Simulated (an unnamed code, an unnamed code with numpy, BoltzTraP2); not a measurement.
## HfSeS: hole mobility, acoustic against temperature, fitted and tested on a withheld row

System: HfSeS, 1 Hf, 1 Se and 1 S in the cell, space group P3m1. Cell as run: a = 3.625, b = 3.625, c = 5.874 Å, angles 90.0, 90.0, 120.0°, 3 atoms. From the study “HfSeS: polar coupling, polarons and model mobilities”.

Method: DFT PBEsol+D4, scalar-relativistic, plane waves, PAW (unnamed code). Settings shared by all rows: cutoff 420 eV. The relaxation-time mobilities include in-scattering, computed again from the inputs after a first pass without it. The continuum model cannot tell whether a carrier traps itself on a few atoms, as holes do in many halides and oxides. Two models stand side by side: the polaron model dresses the carrier and counts polar modes alone, while the relaxation-time model keeps the bare mass and adds acoustic and impurity scattering, so their mobilities need not agree. Hellwarth's formula also reads low where kT is well under the phonon energy, by about 3kT/2ħω. These are closed-form models on parabolic, isotropic bands, good for trends.

Models at n = N_ionised = 1e16 cm^-3; no intervalley or optical deformation scattering.

Computed values, one withheld:

| temperature (K) | hole mobility, acoustic (cm²/Vs) |
| --- | --- |
| 100 | 39700 |
| 150 | 21600 |
| 200 | 14100 |
| 300 | ? |
| 400 | 4970 |
| 500 | 3560 |
| 700 | 2150 |

Q: Fit the rows given and predict the hole mobility, acoustic at temperature = 300 K.

**Law.** Phonon-limited mobilities often follow a power of the temperature over a limited range, a straight line of ln μ against ln T. Only rows from 200 K up are used. In symbols, ln μ = c0 + c1 ln T, with hole mobility, acoustic in cm²/Vs.

**Fit.** Least squares on 4 rows: the means are 6.01388 for ln T and 8.47895 for ln μ; the sums about the means are Sxx = 0.841449 and Sxy = -1.26331. So c1 = Sxy/Sxx = -1.5013 and c0 = 8.47895 − c1 × 6.01388 = 17.508.

| temperature (K) | ln T | ln μ | computed | fit | computed − fit |
| --- | --- | --- | --- | --- | --- |
| 200 | 5.2983 | 9.5539 | 14100 | 14096.2 | 3.8 |
| 400 | 5.9915 | 8.5112 | 4970 | 4978.9 | -8.9 |
| 500 | 6.2146 | 8.1775 | 3560 | 3561.8 | -1.8 |
| 700 | 6.5511 | 7.6732 | 2150 | 2149.2 | 0.8 |

The exponent is c1 = -1.5, so μ goes as T^-1.5 over this range. This recovers the T^(−3/2) law that the deformation-potential formula has built in.

**Prediction.** At temperature = 300 K, ln T = 5.7038, the fit gives ln μ = 8.9449, so the law predicts 7668.6 cm²/Vs. The computed value is 7650 cm²/Vs, 18.6 below the prediction (0.2 % of it). The row lies between fitted rows, so this is an interpolation.

Wall times in the study that this comes from, which may hold more runs than are used here (PBEsol+D4, HfSeS, 3 atoms), all on 2 threads of Intel Xeon Platinum 8488C (Sapphire Rapids), shared host:

| program | run | k-mesh | cutoff | dense mesh | runs | wall time |
| --- | --- | --- | --- | --- | --- | --- |
| unnamed code | SCF | 6×6×4 | 420 eV | – | 1 | 1.9 s |
| unnamed code | cell relaxation | 9×9×6 | 420 eV | – | 1 | 33 s |
| unnamed code | SCF | 9×9×6 | 420 eV | – | 1 | 4.9 s |
| unnamed code | cell relaxation | 12×12×6 | 420 eV | – | 2 | 13 to 25 s each |
| unnamed code | SCF, dense-mesh levels and bands, from a saved state | 12×12×6 | 420 eV | 18×18×10 | 1 | 20 s |
| unnamed code | SCF and states at listed k-points, from a saved state | 12×12×6 | 420 eV | – | 1 | 9.7 s |
| BoltzTraP2 | BoltzTraP2 interpolation and integration | – | – | 18×18×10 | 1 | 4.1 s |
| unnamed code | relaxation of atoms and states at listed k-points | 9×9×6 | 420 eV | – | 6 | 17 to 45 s each |
| unnamed code | relaxation of atoms | 9×9×6 | 420 eV | – | 1 | 18 s |
| unnamed code | DFPT phonons | 12×12×6 | 420 eV | – | 1 | 4.3 min |

[Hosts, paths, dates, database ids (printed as entryN), source tags and the programs' standing remarks are cut or masked in the printed files.]
